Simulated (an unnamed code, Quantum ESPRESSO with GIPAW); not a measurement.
## Na2SO4 (Thenardite): NMR parameters from first principles

Wanted: NMR shieldings and quadrupolar couplings for each site of Na2SO4 (Thenardite).

**The experiment to be reproduced.** 23Na quadrupolar coupling 2.6 MHz and 23Na asymmetry η_Q 0.6, in “Improved Magnetization Transfers among Quadrupolar Nuclei in Two-Dimensional Homonuclear Correlation NMR Experiments Applied to Inorganic Network Structures” (2020; PMC7024165), quoting earlier work. Signs of C_Q are not measured.

Calculated with Quantum ESPRESSO with GIPAW 8.0dev (patched build); DFT, PBEsol, plane-wave PAW (pslibrary 1.0.0 recipes), scalar-relativistic, GIPAW; a patched development version of the program.

### Step 1. The starting structure

It takes space group Fddd (No. 70, orthorhombic). The conventional cell has a = 5.868 Å, b = 9.829 Å, c = 12.302 Å, α = 90.00°, β = 90.00°, γ = 90.00°. Nearest to S lie 4 O at 1.49 Å. Na has 6 O at 2.33 to 2.52 Å nearest. O has 1 S at 1.49 Å and 3 Na at 2.33 to 2.52 Å nearest. Farther neighbours and most contacts between anions are not listed.

The cell is an entry of the Crystallography Open Database.

This structure had its atoms relaxed beforehand (DFT, PBEsol, plane-wave PAW, default files (PAW set soft_2), scalar-relativistic, the unnamed code), starting from the database entry, since shieldings follow bond lengths closely.

### Step 2. Ground state

The shielding is a linear response of the occupied states, which this run provides. It is converged far beyond what an energy needs, since the response uses the wavefunctions themselves. No empty states are asked for: the response is solved without them. The mesh has a spacing of 0.45 Å⁻¹ at most, and the FFT grid is set by hand so that the symmetry maps it on itself, as gipaw.x requires. The PAW files were made with ld1.x from the pslibrary 1.0.0 recipes, with GIPAW reconstruction switched on.

File scf.in:

```
&control
  calculation = 'scf'
  prefix = 'x'
  outdir = './tmp/'
  pseudo_dir = './'
/
&system
  ibrav = 0
  nat = 14
  ntyp = 3
  ecutwfc = 75
  ecutrho = 450
  nbnd = 48
  nr1 = 108
  nr2 = 108
  nr3 = 108
/
&electrons
  conv_thr = 1.0d-10
  mixing_beta = 0.7
  electron_maxstep = 100
/
ATOMIC_SPECIES
  S 32.060 S.pbesol-n-kjpaw_psl.1.0.0-gipaw.UPF
  Na 22.990 Na.pbesol-spn-kjpaw_psl.1.0.0-gipaw.UPF
  O 15.999 O.pbesol-n-kjpaw_psl.1.0.0-gipaw.UPF
CELL_PARAMETERS angstrom
  0.00000000 4.91450000 6.15100000
  2.93400000 0.00000000 6.15100000
  2.93400000 4.91450000 0.00000000
ATOMIC_POSITIONS crystal
  S 0.50000000 0.50000000 0.50000000
  S 0.75000000 0.75000000 0.75000000
  Na 0.18554079 0.81445921 0.18554079
  Na 0.81445921 0.18554079 0.81445921
  Na 0.06445921 0.43554079 0.06445921
  Na 0.43554079 0.06445921 0.43554079
  O 0.48848894 0.37459210 0.33215354
  O 0.80476542 0.33215354 0.37459210
  O 0.33215354 0.80476542 0.48848894
  O 0.37459210 0.48848894 0.80476542
  O 0.76151106 0.87540790 0.91784646
  O 0.44523458 0.91784646 0.87540790
  O 0.91784646 0.44523458 0.76151106
  O 0.87540790 0.76151106 0.44523458
K_POINTS automatic
  3 3 3 0 0 0
```

Launch:

```bash
> mpirun -np 8 pw.x -nk 8 -in scf.in > scf.out
```

Output:

```text
using ibrav=0 with symmetry is DISCOURAGED, use correct ibrav instead

     bravais-lattice index     =            0
     lattice parameter (alat)  =      14.8782  a.u.
     unit-cell volume          =    1197.0486 (a.u.)^3
     number of atoms/cell      =           14
     number of atomic types    =            3
     number of electrons       =        96.00
     number of Kohn-Sham states=           48
     kinetic-energy cutoff     =      75.0000  Ry
     charge density cutoff     =     450.0000  Ry
     scf convergence threshold =      1.0E-10
     mixing beta               =       0.7000
     number of iterations used =            8  plain     mixing
     Exchange-correlation= SLA-PW-PSX-PSC
                           (   1   4  10   8   0   0   0)
[...]
S                 6.00    32.06000     S ( 1.00)
     Na                9.00    22.99000     Na( 1.00)
     O                 6.00    15.99900     O ( 1.00)

      8 Sym. Ops., with inversion, found ( 4 have fractional translation)
[...]
number of k points=     8
[...]
Dense  grid:   193137 G-vectors     FFT dimensions: ( 108, 108, 108)

     Smooth grid:   105013 G-vectors     FFT dimensions: (  96,  72,  60)

     Initial potential from superposition of free atoms

     starting charge      95.9742, renormalised to      96.0000
     Starting wfcs are   60 randomized atomic wfcs

     Self-consistent Calculation

     iteration #  1     ecut=    75.00 Ry     beta= 0.70
     Davidson diagonalization with overlap
     ethr =  1.00E-02,  avg # of iterations =  2.0

     total energy              =    -890.95625007 Ry
     estimated scf accuracy    <       4.07048988 Ry

     iteration #  2     ecut=    75.00 Ry     beta= 0.70
     Davidson diagonalization with overlap
     ethr =  4.24E-03,  avg # of iterations =  7.4

     total energy              =    -893.36105403 Ry
     estimated scf accuracy    <       4.33504371 Ry

     iteration #  3     ecut=    75.00 Ry     beta= 0.70
     Davidson diagonalization with overlap
     ethr =  4.24E-03,  avg # of iterations =  2.0

     total energy              =    -892.79004079 Ry
     estimated scf accuracy    <       1.27128047 Ry

[...]
total energy              =    -893.86969840 Ry
[...]
iteration # 37     ecut=    75.00 Ry     beta= 0.70
     Davidson diagonalization with overlap
     ethr =  2.56E-13,  avg # of iterations =  7.1

     total energy              =    -893.86969840 Ry
     estimated scf accuracy    <          1.8E-09 Ry

     iteration # 38     ecut=    75.00 Ry     beta= 0.70
     Davidson diagonalization with overlap
     ethr =  2.56E-13,  avg # of iterations = 10.0

     End of self-consistent calculation
     [one-electron energies left out]

!    total energy              =    -893.86969840 Ry
     total all-electron energy =     -4091.577898 Ry
     estimated scf accuracy    <          4.5E-12 Ry

     The total energy is the sum of the following terms:
     one-electron contribution =    -395.37718168 Ry
     hartree contribution      =     246.16518832 Ry
     xc contribution           =    -127.98668606 Ry
     ewald contribution        =    -396.63412305 Ry
     one-center paw contrib.   =    -220.03689593 Ry

     convergence has been achieved in  38 iterations
[...]
JOB DONE.
```

Elapsed: 2.3 min, on 8 MPI ranks of Arm Neoverse V2, shared host; peak memory 3.1 GiB.

It converged in 38 cycles to an estimated accuracy of 4e-12 Ry, on 8 irreducible k-points.

### Step 3. Magnetic response

A uniform field breaks periodicity, so gipaw.x applies it as a wave of small q and takes the limit. It solves for the first-order states, builds the induced current and gets the field at each nucleus by Biot–Savart; the PAW spheres add what the smooth waves miss near the nuclei. pawproj makes the reconstruction use the PAW data sets' own projectors.

File nmr.in:

```
&inputgipaw
  job = 'nmr'
  prefix = 'x'
  tmp_dir = './tmp/'
  restart_mode = 'from_scratch'
  verbosity = 'low'
  q_gipaw = 0.01
  spline_ps = .true.
  conv_threshold = 1.0d-14
  use_nmr_macroscopic_shape = .false.
  pawproj(1) = .true.
  pawproj(2) = .true.
  pawproj(3) = .true.
/
```

Launch:

```bash
> mpirun -np 8 gipaw.x -in nmr.in > nmr.out
```

Output:

```text
[banner, memory and clock lines left out]
[a note of our patched build left out]

     Parallelizing q-star over 1 images

     IMPORTANT: XC functional enforced from input :
     Exchange-correlation= PBESOL
                           (   1   4  10   8   0   0   0)
     Any further DFT definition will be discarded
     Please, verify this is what you really want

[...]
alpha_pv=     97.2294 eV

     spline_ps is .false., expect some extrapolation errors

     q-space interpolation up to    90.00 Rydberg

     GIPAW job: nmr
     NMR macroscopic correction: no
[...]
Computing the magnetic susceptibility     isolve=0    ethr=  0.1000E-13
     Starting from scratch
     k-point #    1 of     8      pool #  1    cpu time:       1.1
[...]
End of magnetic susceptibility calculation

     f-sum rule (1st term):
           -82.2678          0.0000         -0.0000
            -0.0000        -82.2838          0.0000
            -0.0000         -0.0000        -82.2440

     f-sum rule (2nd term):
            -3.0648          0.0000          0.0000
             0.0000         -3.0513         -0.0000
            -0.0000         -0.0000         -3.0865

     f-sum rule (should be   -85.3222):
           -85.3326          0.0000         -0.0000
            -0.0000        -85.3351          0.0000
            -0.0000         -0.0000        -85.3304

[... susceptibilities left out ...]
     Contributions to the NMR chemical shifts: -------------------------------

     Macroscopic shape contribution in ppm:                    0.00
             0.0000          0.0000          0.0000
             0.0000          0.0000          0.0000
             0.0000          0.0000          0.0000

     Core contribution in ppm:

     Atom  1  S   pos: (  0.372657  0.624207  0.781259)  core sigma:         978.84
     Atom  2  S   pos: (  0.558986  0.936311  1.171888)  core sigma:         978.84
     Atom  3  Na  pos: (  0.372657  0.231632  0.781259)  core sigma:         376.66
     Atom  4  Na  pos: (  0.372657  1.016782  0.781259)  core sigma:         376.66
     Atom  5  Na  pos: (  0.186329  0.080472  0.390629)  core sigma:         376.66
     Atom  6  Na  pos: (  0.186329  0.543735  0.390629)  core sigma:         376.66
     Atom  7  O   pos: (  0.263374  0.512251  0.674290)  core sigma:         270.50
     Atom  8  O   pos: (  0.263374  0.736163  0.888228)  core sigma:         270.50
     Atom  9  O   pos: (  0.481940  0.512251  0.888228)  core sigma:         270.50
     Atom 10  O   pos: (  0.481940  0.736163  0.674290)  core sigma:         270.50
     Atom 11  O   pos: (  0.668269  1.048267  1.278858)  core sigma:         270.50
     Atom 12  O   pos: (  0.668269  0.824354  1.064919)  core sigma:         270.50
     Atom 13  O   pos: (  0.449702  1.048267  1.064919)  core sigma:         270.50
     Atom 14  O   pos: (  0.449702  0.824354  1.278858)  core sigma:         270.50

     Bare contribution in ppm:

     Atom  1  S   pos: (  0.372657  0.624207  0.781259)  bare sigma:         -59.20
[...]
Atom  2  S   pos: (  0.558986  0.936311  1.171888)  bare sigma:         -59.20
[...]
Atom  3  Na  pos: (  0.372657  0.231632  0.781259)  bare sigma:         126.13
[...]
Atom  4  Na  pos: (  0.372657  1.016782  0.781259)  bare sigma:         126.13
[...]
Atom  5  Na  pos: (  0.186329  0.080472  0.390629)  bare sigma:         126.13
[...]
Atom  6  Na  pos: (  0.186329  0.543735  0.390629)  bare sigma:         126.13
[...]
Atom  7  O   pos: (  0.263374  0.512251  0.674290)  bare sigma:          23.05
[...]
Atom  8  O   pos: (  0.263374  0.736163  0.888228)  bare sigma:          23.05
[...]
Atom  9  O   pos: (  0.481940  0.512251  0.888228)  bare sigma:          23.05
[...]
Atom 10  O   pos: (  0.481940  0.736163  0.674290)  bare sigma:          23.05
[...]
Atom 11  O   pos: (  0.668269  1.048267  1.278858)  bare sigma:          23.05
[...]
Atom 12  O   pos: (  0.668269  0.824354  1.064919)  bare sigma:          23.05
[...]
Atom 13  O   pos: (  0.449702  1.048267  1.064919)  bare sigma:          23.05
[...]
Atom 14  O   pos: (  0.449702  0.824354  1.278858)  bare sigma:          23.05
[...]
Diamagnetic contribution in ppm:

     Atom  1  S   pos: (  0.372657  0.624207  0.781259)  dia sigma:          -4.34
[...]
Atom  2  S   pos: (  0.558986  0.936311  1.171888)  dia sigma:          -4.34
[...]
Atom  3  Na  pos: (  0.372657  0.231632  0.781259)  dia sigma:         108.18
[...]
Atom  4  Na  pos: (  0.372657  1.016782  0.781259)  dia sigma:         108.18
[...]
Atom  5  Na  pos: (  0.186329  0.080472  0.390629)  dia sigma:         108.18
[...]
Atom  6  Na  pos: (  0.186329  0.543735  0.390629)  dia sigma:         108.18
[...]
Atom  7  O   pos: (  0.263374  0.512251  0.674290)  dia sigma:          17.52
[...]
Atom  7  O   pos: (  0.263374  0.512251  0.674290)  para sigma:         -12.90
[...]
Atom  8  O   pos: (  0.263374  0.736163  0.888228)  para sigma:         -12.90
[...]
Atom  9  O   pos: (  0.481940  0.512251  0.888228)  para sigma:         -12.90
[...]
Atom 10  O   pos: (  0.481940  0.736163  0.674290)  para sigma:         -12.90
[...]
Atom 11  O   pos: (  0.668269  1.048267  1.278858)  para sigma:         -12.90
[...]
Atom 12  O   pos: (  0.668269  0.824354  1.064919)  para sigma:         -12.90
[...]
Atom 13  O   pos: (  0.449702  1.048267  1.064919)  para sigma:         -12.90
[...]
Atom 14  O   pos: (  0.449702  0.824354  1.278858)  para sigma:         -12.90
[...]
Paramagnetic US occ-occ contribution in ppm:

     Atom  1  S   pos: (  0.372657  0.624207  0.781259)  para_oo sigma:          -4.24
[...]
Atom  2  S   pos: (  0.558986  0.936311  1.171888)  para_oo sigma:          -4.24
[...]
Atom  3  Na  pos: (  0.372657  0.231632  0.781259)  para_oo sigma:          -2.06
[...]
Atom  4  Na  pos: (  0.372657  1.016782  0.781259)  para_oo sigma:          -2.06
[...]
Atom  5  Na  pos: (  0.186329  0.080472  0.390629)  para_oo sigma:          -2.06
[...]
Atom  6  Na  pos: (  0.186329  0.543735  0.390629)  para_oo sigma:          -2.06
[...]
Atom  7  O   pos: (  0.263374  0.512251  0.674290)  para_oo sigma:          -3.57
[...]
Atom  8  O   pos: (  0.263374  0.736163  0.888228)  para_oo sigma:          -3.57
[...]
Atom  9  O   pos: (  0.481940  0.512251  0.888228)  para_oo sigma:          -3.57
[...]
Atom 10  O   pos: (  0.481940  0.736163  0.674290)  para_oo sigma:          -3.57
[...]
Atom 11  O   pos: (  0.668269  1.048267  1.278858)  para_oo sigma:          -3.57
[...]
Atom 12  O   pos: (  0.668269  0.824354  1.064919)  para_oo sigma:          -3.57
[...]
Atom 13  O   pos: (  0.449702  1.048267  1.064919)  para_oo sigma:          -3.57
[...]
Atom 14  O   pos: (  0.449702  0.824354  1.278858)  para_oo sigma:          -3.57
[...]
Paramagnetic US L_R Q_R contribution in ppm:

     Atom  1  S   pos: (  0.372657  0.624207  0.781259)  para_lq sigma:          40.23
[...]
Atom  2  S   pos: (  0.558986  0.936311  1.171888)  para_lq sigma:          40.23
[...]
Atom  3  Na  pos: (  0.372657  0.231632  0.781259)  para_lq sigma:        -659.71
[...]
Atom  4  Na  pos: (  0.372657  1.016782  0.781259)  para_lq sigma:        -659.71
[...]
Atom  5  Na  pos: (  0.186329  0.080472  0.390629)  para_lq sigma:        -659.71
[...]
Atom  6  Na  pos: (  0.186329  0.543735  0.390629)  para_lq sigma:        -659.71
[...]
Atom  7  O   pos: (  0.263374  0.512251  0.674290)  para_lq sigma:        -211.81
[...]
Atom  8  O   pos: (  0.263374  0.736163  0.888228)  para_lq sigma:        -211.81
[...]
Atom  9  O   pos: (  0.481940  0.512251  0.888228)  para_lq sigma:        -211.81
[...]
Atom 10  O   pos: (  0.481940  0.736163  0.674290)  para_lq sigma:        -211.81
[...]
Atom 11  O   pos: (  0.668269  1.048267  1.278858)  para_lq sigma:        -211.81
[...]
Atom 12  O   pos: (  0.668269  0.824354  1.064919)  para_lq sigma:        -211.81
[...]
Atom 13  O   pos: (  0.449702  1.048267  1.064919)  para_lq sigma:        -211.81
[...]
Atom 14  O   pos: (  0.449702  0.824354  1.278858)  para_lq sigma:        -211.81
[...]
Total NMR chemical shifts in ppm: ---------------------------------------
     (adopting the Simpson convention for anisotropy and asymmetry)-----------

     Atom  1  S   pos: (  0.372657  0.624207  0.781259)  Total sigma:          96.22
            98.9135         -0.0000          0.0000
             0.0000         93.4363         -0.0000
             0.0000          0.0000         96.3196

     S       1    anisotropy:     -4.18    eta:    0.9308
[...]
Atom  2  S   pos: (  0.558986  0.936311  1.171888)  Total sigma:          96.22
[... its tensor is left out ...]
     Atom  3  Na  pos: (  0.372657  0.231632  0.781259)  Total sigma:         547.33
           548.6717          0.0000         -5.6911
             0.0000        537.7516          0.0000
            -5.4517         -0.0000        555.5817

     Na      3    anisotropy:     17.02    eta:    0.6891
[...]
Atom  4  Na  pos: (  0.372657  1.016782  0.781259)  Total sigma:         547.33
[... its tensor is left out ...]
     Atom  5  Na  pos: (  0.186329  0.080472  0.390629)  Total sigma:         547.33
[... its tensor is left out ...]
     Atom  6  Na  pos: (  0.186329  0.543735  0.390629)  Total sigma:         547.33
[... its tensor is left out ...]
     Atom  7  O   pos: (  0.263374  0.512251  0.674290)  Total sigma:          82.79
            84.7141         40.8281         45.1916
            39.0748         81.9976         44.9641
            45.3948         46.2391         81.6434

     O       7    anisotropy:    130.89    eta:    0.0998
[...]
Atom  8  O   pos: (  0.263374  0.736163  0.888228)  Total sigma:          82.79
[... its tensor is left out ...]
     Atom  9  O   pos: (  0.481940  0.512251  0.888228)  Total sigma:          82.79
[... its tensor is left out ...]
     Atom 10  O   pos: (  0.481940  0.736163  0.674290)  Total sigma:          82.79
[... its tensor is left out ...]
     Atom 11  O   pos: (  0.668269  1.048267  1.278858)  Total sigma:          82.79
[... its tensor is left out ...]
     Atom 12  O   pos: (  0.668269  0.824354  1.064919)  Total sigma:          82.79
[... its tensor is left out ...]
     Atom 13  O   pos: (  0.449702  1.048267  1.064919)  Total sigma:          82.79
[... its tensor is left out ...]
     Atom 14  O   pos: (  0.449702  0.824354  1.278858)  Total sigma:          82.79
[... its tensor is left out ...]
```

Run time: 17 min. Hardware: 8 MPI ranks; peak memory 2.4 GiB.

The f-sum rule is met to 0.013 of 85.3 (0.02 %). Converged shieldings require that this miss be small, but a small miss does not prove them.

From the symmetric part of each tensor, with principal values σ11 ≤ σ22 ≤ σ33: σ_iso is their mean, the span is σ33 − σ11 and the skew 3(σ_iso − σ22)/span. (gipaw.x prints an anisotropy in another convention.)

```
site  atom no.  atoms in cell  σ_iso (ppm)  span (ppm)   skew
   S         1              2         96.2         5.5  -0.05
  Na         3              4        547.3        20.9   0.25
   O         7              8         82.8       135.2   0.87
```

The macroscopic shape term is switched off. For a spherical sample the valence susceptibility of this run would add about 7 ppm to every site, a rough estimate, since the susceptibility converges slowly and lacks part of the PAW terms. Differences within the crystal don't depend on it, but shieldings of different compounds can't be compared to better than a few ppm without it.

In this run the largest span is that of O (site symmetry 1), with principal values 34.8, 43.5 and 170.0 ppm. On O the most shielded direction lies along its short bond to S: a field along the bond can't mix the bonding orbital with those across it, so the paramagnetic term is smallest there.

(Part 1 of 2 ends here.)

[Banner, clock, file and message-heading lines were taken out of the pw.x and gipaw.x logs.]

[Logs are printed without paths, hosts, clocks, repeated set-up lines and the standing remarks that a program may print on its own settings, such as how far it seeks lower states.]

[Hosts, paths, dates, database ids (printed as entryN), source tags and the programs' standing remarks are cut or masked in the printed files.]

[Where no reference line passes its bar on scatter, no shift is given, so a measured shift of this compound may stand uncompared.]
